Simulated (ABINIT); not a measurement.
# Mg2Si (Fm-3m): G0W0 with ABINIT, start to end, part 2 of 3

How does a plane-wave GW calculation on Mg2Si (Fm-3m) run from the first input to the gap?

ABINIT 10.8.3; PBE and many-body steps on it, plane waves. Known limits of the many-body steps: not at the basis limit; mesh may overstate the screening; coarse k mesh.

So far. Step 2 (Ground state): The gap is indirect, with the least direct gap 1.66 eV higher.

**3. Bands along the symmetry lines**

Level of this step: DFT, PBE, plane waves, norm-conserving pseudopotentials (ABINIT).

The cheap functional maps the bands first; the places of the edges decide which points the dearer methods must see.

run.abi reads:

```
acell 3*1.0 Angstrom
rprim 
  -0.000000000000 3.175000000000 3.175000000000
  3.175000000000 -0.000000000000 3.175000000000
  3.175000000000 3.175000000000 -0.000000000000
ntypat 2
znucl 12 14
natom 3
typat 1 1 2
xred 
  0.250000000000 0.250000000000 0.250000000000
  0.750000000000 0.750000000000 0.750000000000
  0.000000000000 0.000000000000 0.000000000000
pp_dirpath "pseudos"
pseudos "Mg.upf, Si.upf"
ecut 38
iscf -2
irdden 1
kptopt 0
nkpt 50
kpt 
  0.00000000 0.00000000 0.00000000
  0.06250000 0.00000000 0.06250000
  0.12500000 0.00000000 0.12500000
  0.18750000 0.00000000 0.18750000
  0.25000000 0.00000000 0.25000000
  0.31250000 0.00000000 0.31250000
  0.37500000 0.00000000 0.37500000
  0.43750000 0.00000000 0.43750000
  0.50000000 0.00000000 0.50000000
  0.51562500 0.03125000 0.51562500
  0.53125000 0.06250000 0.53125000
  0.54687500 0.09375000 0.54687500
  0.56250000 0.12500000 0.56250000
  0.57812500 0.15625000 0.57812500
  0.59375000 0.18750000 0.59375000
  0.60937500 0.21875000 0.60937500
  0.62500000 0.25000000 0.62500000
  0.37500000 0.37500000 0.75000000
  0.32812500 0.32812500 0.65625000
  0.28125000 0.28125000 0.56250000
  0.23437500 0.23437500 0.46875000
  0.18750000 0.18750000 0.37500000
  0.14062500 0.14062500 0.28125000
  0.09375000 0.09375000 0.18750000
  0.04687500 0.04687500 0.09375000
  0.00000000 0.00000000 0.00000000
  0.06250000 0.06250000 0.06250000
  0.12500000 0.12500000 0.12500000
  0.18750000 0.18750000 0.18750000
  0.25000000 0.25000000 0.25000000
  0.31250000 0.31250000 0.31250000
  0.37500000 0.37500000 0.37500000
  0.43750000 0.43750000 0.43750000
  0.50000000 0.50000000 0.50000000
  0.50000000 0.46875000 0.53125000
  0.50000000 0.43750000 0.56250000
  0.50000000 0.40625000 0.59375000
  0.50000000 0.37500000 0.62500000
  0.50000000 0.34375000 0.65625000
  0.50000000 0.31250000 0.68750000
  0.50000000 0.28125000 0.71875000
  0.50000000 0.25000000 0.75000000
  0.50000000 0.21875000 0.71875000
  0.50000000 0.18750000 0.68750000
  0.50000000 0.15625000 0.65625000
  0.50000000 0.12500000 0.62500000
  0.50000000 0.09375000 0.59375000
  0.50000000 0.06250000 0.56250000
  0.50000000 0.03125000 0.53125000
  0.50000000 0.00000000 0.50000000
istwfk *1
nband 22
nbdbuf 5
tolwfr 1e-07
nstep 50
prtwf 0
prtvol 0
indata_prefix "in"
outdata_prefix "out"
tmpdata_prefix "tmp"
```

Command:

```
> OMP_NUM_THREADS=1 mpirun -n 8 abinit run.abi > log
```

Numbers of over 12 decimals in the logs are rounded to 6 here.

Log:

```text
.Version 10.8.3 of ABINIT. v10.8.2 released Aug 2026.

 Symmetries : space group Fm -3 m (#225); Bravais cF (face-center cubic)
[... echo of the input left out ...]
== DATASET  1 ==================================================================
-   mpi_nproc: 8, omp_nthreads: 1 (-1 if OMP is not activated)

--- !DatasetInfo
iteration_state: {dtset: 1, }
dimensions: {natom: 3, nkpt: 50, mband: 22, nsppol: 1, nspinor: 1, nspden: 1, mpw: 4909, }
cutoff_energies: {ecut:  38.0, pawecutdg:  -1.0, }
electrons: {nelect:   2.40000000E+01, charge:   0.00000000E+00, occopt:   1.00000000E+00, tsmear:   1.00000000E-02, }

 Real(R)+Recip(G) space primitive vectors, cartesian coordinates (Bohr,Bohr^-1):
 R(1)=  0.0000000  5.9998804  5.9998804  G(1)= -0.0833350  0.0833350  0.0833350
 R(2)=  5.9998804  0.0000000  5.9998804  G(2)=  0.0833350 -0.0833350  0.0833350
 R(3)=  5.9998804  5.9998804  0.0000000  G(3)=  0.0833350  0.0833350 -0.0833350
 Unit cell volume ucvol=  4.3197418E+02 bohr^3
 Angles (23,13,12)=  6.00000000E+01  6.00000000E+01  6.00000000E+01 degrees

 getcut: wavevector=  0.0000  0.0000  0.0000  ngfft=  48  48  48
         ecut(hartree)=     38.000   => boxcut(ratio)=   2.03858

--- Pseudopotential description ------------------------------------------------
- Mg Generated using ONCVPSP code by D. R. Hamann
- 12.00000  10.00000  171031                  znucl, zion, pspdat
12 -101130 1 -1 1510                          pspcod,pspxc,lmax,lloc,mmax
     nproj     2     2     0
  pspatm : epsatm=    9.22893308
         --- l  ekb(1:nproj) -->
             0    2.250005   -0.808630
             1   -6.469357   -2.503313
 pspatm: atomic psp has been read  and splines computed

- Si Generated using ONCVPSP code by D. R. Hamann
- 14.00000   4.00000  171031                  znucl, zion, pspdat
12 -101130 2 -1 1510                          pspcod,pspxc,lmax,lloc,mmax
     nproj     2     2     2
  pspatm : epsatm=    9.34321561
         --- l  ekb(1:nproj) -->
             0    5.168965    0.829883
[...]
pspatm: atomic psp has been read  and splines computed

--------------------------------------------------------------------------------

================================================================================
 prteigrs : about to open file out_EIG
 Non-SCF case, kpt    1 (  0.00000  0.00000  0.00000), residuals and eigenvalues=
  1.58E-08  2.35E-08  1.25E-08  2.96E-08  5.42E-08  1.30E-08  1.71E-08  8.31E-08
  1.72E-08  2.31E-08  3.87E-08  9.24E-08  2.17E-08  3.21E-08  5.11E-08  7.43E-08
  9.19E-09  2.16E-08  4.91E-08  4.15E-08  7.48E-08  2.56E-07
 -2.6410E+00 -2.6409E+00 -1.4200E+00 -1.4200E+00 -1.4200E+00 -1.4195E+00
 -1.4195E+00 -1.4195E+00 -1.8403E-01  1.5113E-01  1.5113E-01  1.5113E-01
[...]
3.8913E-01  4.1955E-01  4.1955E-01  4.1955E-01
 Non-SCF case, kpt    2 (  0.06250  0.00000  0.06250), residuals and eigenvalues=
[...]
3.9816E-01  4.2283E-01  4.2283E-01  4.3870E-01
 Non-SCF case, kpt    3 (  0.12500  0.00000  0.12500), residuals and eigenvalues=
[...]
4.2192E-01  4.3281E-01  4.3281E-01  4.6657E-01
[...]
Non-SCF case, kpt   49 (  0.50000  0.03125  0.53125), residuals and eigenvalues=
[...]
Non-SCF case, kpt   50 (  0.50000  0.00000  0.50000), residuals and eigenvalues=
[...]
--- !ResultsGS
iteration_state: {dtset: 1, }
comment   : Summary of ground state results
lattice_vectors:
- [ -0.0000000,   5.9998804,   5.9998804, ]
- [  5.9998804,  -0.0000000,   5.9998804, ]
- [  5.9998804,   5.9998804,  -0.0000000, ]
lattice_lengths: [   8.48511,    8.48511,    8.48511, ]
lattice_angles: [ 60.000,  60.000,  60.000, ] # degrees, (23, 13, 12)
lattice_volume:   4.3197418E+02
convergence: {deltae:  0.000E+00, res2:  0.000E+00, residm:  9.987E-08, diffor:  0.000E+00, }
etotal    :  -1.23040071E+02
entropy   :   0.00000000E+00
fermie    :   1.51128634E-01
cartesian_stress_tensor: null
pressure_GPa: null
xred      :
- [  2.5000E-01,   2.5000E-01,   2.5000E-01, Mg]
- [  7.5000E-01,   7.5000E-01,   7.5000E-01, Mg]
- [  0.0000E+00,   0.0000E+00,   0.0000E+00, Si]
cartesian_forces: null
force_length_stats: {min: null, max: null, mean: null, }

 Integrated electronic density in atomic spheres:
 ------------------------------------------------
 Atom  Sphere_radius  Integrated_density
[...]
================================================================================

 ----iterations are completed or convergence reached----

 Mean square residual over all n,k,spin=   37.563E-09; max=  99.869E-09
 reduced coordinates (array xred) for    3 atoms
[...]
0.750000000000      0.750000000000      0.750000000000
       0.000000000000      0.000000000000      0.000000000000

 cartesian coordinates (angstrom) at end:
[...]
2      4.762500     4.762500     4.762500
    3      0.000000     0.000000     0.000000
 length scales=  1.889726125908  1.889726125908  1.889726125908 bohr
              =  1.000000000000  1.000000000000  1.000000000000 angstroms
 prteigrs : about to open file out_EIG
 Eigenvalues (hartree) for nkpt=  50  k points:
 kpt#   1, nband= 22, wtk=  1.00000, kpt=  0.0000  0.0000  0.0000 (reduced coord)
[...]
kpt#   2, nband= 22, wtk=  1.00000, kpt=  0.0625  0.0000  0.0625 (reduced coord)
[...]
kpt#   3, nband= 22, wtk=  1.00000, kpt=  0.1250  0.0000  0.1250 (reduced coord)
[...]
kpt#  49, nband= 22, wtk=  1.00000, kpt=  0.5000  0.0313  0.5313 (reduced coord)
[...]
0.44354    0.46027    0.47994    0.50057    0.50278    0.55463
 kpt#  50, nband= 22, wtk=  1.00000, kpt=  0.5000  0.0000  0.5000 (reduced coord)
  -2.64096   -2.64092   -1.42018   -1.42010   -1.42010   -1.41945   -1.41945   -1.41940
  -0.11089   -0.01199    0.07956    0.07956    0.15858    0.16609    0.44282    0.44282
   0.46018    0.46018    0.47537    0.48861    0.49673    0.55053

== END DATASET(S) ==============================================================
================================================================================

 -outvars: echo values of variables after computation  --------
            nband          22
             nkpt          50
          spgroup         225
 [... the other variables as echoed above ...]

 Calculation completed.
```

It took 10 s on 8 MPI ranks of Arm Neoverse V1, shared host; peak memory 0.59 GiB; 82 s of CPU time.

This step gave:

```yaml
gap: 0.2027 eV
k_of_the_valence_top: 0, 0, 0
k_of_the_conduction_bottom: 0.5, 0, 0.5
least_direct_gap: 1.861 eV
```

The gap is 0.203 eV, as in the run before at this level.

Electronic bands along the path, in eV, zero at the top of the highest filled band:

```
    point  band 9  band 10  band 11  band 12  band 13  band 14  band 15  band 16
        Γ   -9.12     0.00     0.00     0.00     1.86     2.56     2.56     2.56
  halfway   -8.39    -2.42    -1.26    -1.26     1.22     1.79     4.80     4.80
        X   -7.13    -4.44    -1.95    -1.95     0.20     0.41     7.94     7.94
  halfway   -7.12    -4.33    -2.60    -1.87     0.39     1.26     7.04     7.29
        U   -7.15    -4.01    -3.44    -1.63     0.70     2.98     5.86     6.08
jump to K   -7.15    -4.01    -3.44    -1.63     0.70     2.98     5.86     6.08
  halfway   -8.32    -2.90    -1.97    -0.39     2.37     3.38     3.46     3.79
        Γ   -9.12     0.00     0.00     0.00     1.86     2.56     2.56     2.56
  halfway   -8.58    -2.79    -0.43    -0.43     1.65     3.02     3.02     4.82
        L   -7.69    -4.76    -0.70    -0.70     1.25     2.55     2.55     5.01
  halfway   -7.43    -4.38    -2.49    -1.47     2.16     2.40     4.51     5.07
        W   -7.08    -3.60    -3.60    -2.66     2.67     3.57     3.57     3.90
  halfway   -7.11    -4.23    -2.66    -2.37     1.17     1.50     5.87     6.01
        X   -7.13    -4.44    -1.95    -1.95     0.20     0.41     7.94     7.94
```

The electronic bands as a text plot (rows in eV, shown from -8.0 to 3.9 only):

```
    3.7 |                     +++++++                +   ++
    3.2 |  ++             +     +++      ++++       +   ++ +
    2.7 |+++++           +       ++++++++++  +++++++   + ++++
    2.2 | +++                 +++  +++  +++         +++++   +
    1.7 |+   +++        +   ++        ++   ++++   +++        +
    1.2 |     ++++     +   +                   +++           ++
    0.7 |       +++++ +  ++                                   +++
    0.2 |*         ++++++            ****                       +
   -0.3 | ***                   ******  *****
   -0.8 |  ***              ****   **        ********
   -1.3 |     **           *     ****    **         ***
   -1.8 |    *  ***********     *          *         * *        *
   -2.3 |     **      *          **                   * **   ***
   -2.8 |              **     ***           *          *  ****
   -3.3 |       **       ** ****                        ** **
   -3.8 |         *       ****               **         *****
   -4.3 |          *******                     *      **     ****
   -4.8 |                                       ******
   -5.3 |
   -5.8 |
   -6.3 |
   -6.8 |
   -7.3 |          *********                          ***********
   -7.8 |         *         ****                ******
         Γ           X  U|K            Γ         L        W     X
```

**4. Empty states on the mesh, 4×4×4 mesh, 240 bands**

The sums over transitions need many empty states on a uniform mesh; this step solves for them.

run.abi reads:

```
acell 3*1.0 Angstrom
rprim 
  -0.000000000000 3.175000000000 3.175000000000
  3.175000000000 -0.000000000000 3.175000000000
  3.175000000000 3.175000000000 -0.000000000000
ntypat 2
znucl 12 14
natom 3
typat 1 1 2
xred 
  0.250000000000 0.250000000000 0.250000000000
  0.750000000000 0.750000000000 0.750000000000
  0.000000000000 0.000000000000 0.000000000000
pp_dirpath "pseudos"
pseudos "Mg.upf, Si.upf"
ecut 38
ngkpt 4 4 4
nshiftk 1
shiftk 0 0 0
kptopt 1
chksymbreak 0
irdden 1
istwfk *1
nband 240
prtvol 0
optdriver 6
gwr_task "HDIAGO"
paral_kgb 0
occopt 1
indata_prefix "in"
outdata_prefix "out"
tmpdata_prefix "tmp"
```

Log:

```text
[banner, memory and clock lines left out]
.Version 10.8.3 of ABINIT. v10.8.2 released Aug 2026.

 Symmetries : space group Fm -3 m (#225); Bravais cF (face-center cubic)
[... echo of the input left out ...]
== DATASET  1 ==================================================================
-   mpi_nproc: 8, omp_nthreads: 1 (-1 if OMP is not activated)

--- !DatasetInfo
iteration_state: {dtset: 1, }
dimensions: {natom: 3, nkpt: 8, mband: 240, nsppol: 1, nspinor: 1, nspden: 1, mpw: 4909, }
cutoff_energies: {ecut:  38.0, pawecutdg:  -1.0, }
electrons: {nelect:   2.40000000E+01, charge:   0.00000000E+00, occopt:   1.00000000E+00, tsmear:   1.00000000E-02, }

.Using double precision arithmetic; gwpc =  8

- Reading GS density from: in_DEN

--- Pseudopotential description ------------------------------------------------
- Mg Generated using ONCVPSP code by D. R. Hamann
- 12.00000  10.00000  171031                  znucl, zion, pspdat
12 -101130 1 -1 1510                          pspcod,pspxc,lmax,lloc,mmax
     nproj     2     2     0
  pspatm : epsatm=    9.22893308
         --- l  ekb(1:nproj) -->
             0    2.250005   -0.808630
             1   -6.469357   -2.503313
 pspatm: atomic psp has been read  and splines computed

- Si Generated using ONCVPSP code by D. R. Hamann
- 14.00000   4.00000  171031                  znucl, zion, pspdat
12 -101130 2 -1 1510                          pspcod,pspxc,lmax,lloc,mmax
     nproj     2     2     2
  pspatm : epsatm=    9.34321561
         --- l  ekb(1:nproj) -->
             0    5.168965    0.829883
             1    2.571282    0.578307
             2   -2.427311   -0.488097
 pspatm: atomic psp has been read  and splines computed

   6.67225963E+02                                ecore*ucvol(ha*bohr**3)

 Total charge density [el/Bohr^3]
)     Maximum=    3.3929E+00  at reduced coord.    0.7292    0.7708    0.7917
)     Minimum=    1.5886E-03  at reduced coord.    0.0000    0.0000    0.0000
   Integrated=    2.4000E+01

 === KS gaps after direct diagonalization ===
 Indirect band gap semiconductor
 Fundamental gap:     0.203 (eV)
   VBM:     4.112 (eV) at k: [ 0.0000E+00,  0.0000E+00,  0.0000E+00]
   CBM:     4.315 (eV) at k: [ 5.0000E-01,  5.0000E-01,  0.0000E+00]
 Direct gap:         1.861 (eV) at k: [ 0.0000E+00,  0.0000E+00,  0.0000E+00]

== END DATASET(S) ==============================================================

 -outvars: echo values of variables after computation  --------
           etotal      0.0000000000E+00
            nband         240
             nkpt           8
          spgroup         225
 [... the other variables as echoed above ...]

 Calculation completed.
```

It took 89 s on 8 MPI ranks; peak memory 10 GiB; 12 min of CPU time.

This step gave:

- gap: 0.2028 eV
- k of the valence top: 0, 0, 0
- k of the conduction bottom: 0.5, 0.5, 0
- least direct gap: 1.861 eV
- k points computed: 8
- lowest point of the top converged band, above the valence top: 120.8758 eV

On this mesh the gap is 0.203 eV.

**5. Screening, 4×4×4 mesh, 232 bands, screening to 179.6 eV**

The RPA dielectric matrix is built and inverted for each q.

This step: RPA screening on PBE, plane waves, norm-conserving pseudopotentials.

run.abi, as its differences from that of step 4:

```diff
@@ -21,10 +21,11 @@
 chksymbreak 0
-irdden 1
 istwfk *1
-nband 240
-prtvol 0
-optdriver 6
-gwr_task "HDIAGO"
-paral_kgb 0
 occopt 1
+irdwfk 1
+optdriver 3
+nband 232
+ecuteps 6.6
+inclvkb 2
+awtr 1
+symchi 1
 indata_prefix "in"
```

Log:

```text
.Version 10.8.3 of ABINIT. v10.8.2 released Aug 2026.

 Symmetries : space group Fm -3 m (#225); Bravais cF (face-center cubic)
[... echo of the input left out ...]
== DATASET  1 ==================================================================
-   mpi_nproc: 8, omp_nthreads: 1 (-1 if OMP is not activated)

--- !DatasetInfo
iteration_state: {dtset: 1, }
dimensions: {natom: 3, nkpt: 8, mband: 232, nsppol: 1, nspinor: 1, nspden: 1, mpw: 4909, }
cutoff_energies: {ecut:  38.0, pawecutdg:  -1.0, }
electrons: {nelect:   2.40000000E+01, charge:   0.00000000E+00, occopt:   1.00000000E+00, tsmear:   1.00000000E-02, }

 SCREENING: Calculation of the susceptibility and dielectric matrices

 Based on a program developped by R.W. Godby, V. Olevano, G. Onida, and L. Reining.
 Incorporated in ABINIT by V. Olevano, G.-M. Rignanese, and M. Torrent.
.Using double precision arithmetic ; gwpc =  8

[... cell and pseudopotentials left out ...]
--------------------------------------------------------------------------------

 ==== K-mesh for the wavefunctions ====
 Number of points in the irreducible wedge :     8
[... list of points left out ...]
 Together with 48 symmetry operations and time-reversal symmetry
 yields    64 points in the full Brillouin Zone.

 ==== Q-mesh for the screening function ====
 Number of points in the irreducible wedge :     8
[... list of points left out ...]
 Together with 48 symmetry operations and time-reversal symmetry
 yields    64 points in the full Brillouin Zone.

 setmesh: FFT mesh size selected  =    36x   36x   36
          total number of points  =        46656

 vcoul_init : cutoff-mode = AUXILIARY_FUNCTION
 q-points for optical limit:   1
     1)      0.000010    0.000020    0.000030

- screening: taking advantage of time-reversal symmetry
- Maximum band index for partially occupied states nbvw = 12
- Remaining bands to be divided among processors   nbcw = 220
- Number of bands treated by each node ~27

 Number of electrons calculated from density =   24.0000; Expected =   24.0000
 average of density, n =  0.055559
 r_s =    1.6257
 omega_plasma =   22.7370 [eV]

 calculating chi0 at frequencies [eV] :
  1    0.000000E+00    0.000000E+00
  2    0.000000E+00    2.273696E+01

--------------------------------------------------------------------------------
  q-point number  1        q = ( 0.000000, 0.000000, 0.000000) [r.l.u.]
--------------------------------------------------------------------------------
[... chi0 elements left out ...]
 For q-point:  0.000010 0.000020 0.000030
  dielectric constant =  27.7262
  dielectric constant without local fields =  31.6026

  Average fulfillment of the sum rule on Im[epsilon] for q-point    1 :     72.41  [%]
[... wings left out ...]
  q-point number  2        q = ( 0.250000, 0.000000, 0.000000) [r.l.u.]
--------------------------------------------------------------------------------
[... chi0 elements left out ...]
  Average fulfillment of the sum rule on Im[epsilon] for q-point    2 :     77.85  [%]

 [... 6 further q-points ...]
```

Run time: 75 s. Hardware: 8 MPI ranks; peak memory 2.9 GiB; 9.9 min of CPU time.

This step gave:

- ε∞ with local fields, on this mesh, along the program's q direction: 27.73
- the same without local fields: 31.60
- plasma frequency: 22.74 eV
- plane waves in the screening matrix: 339

Local fields lower ε∞ by 12 %.

(Continued in part 3 of 3.)

[Paths, hosts, dates, memory and timing lines, banners, echoed tables and standing remarks are left out of the program output.]

[Logs are printed without paths, hosts, clocks, repeated set-up lines and the standing remarks that a program may print on its own settings, such as how far it seeks lower states.]

[Runs of the session that timed out or met a known fault of the program may be left out.]

[Hosts, paths, dates, database ids (printed as entryN), source tags and the programs' standing remarks are cut or masked in the printed files.]

[G0W0 gaps are taken among the corrected bands and points alone; a level outside them can change the order at an edge.]

[Where the unnamed code stands beside ABINIT at settings called matched, ABINIT's density can come from a denser mesh and the files from another edition; pairs whose starting gaps differed by over 0.03 eV were left out, so agreement reads better than it is.]
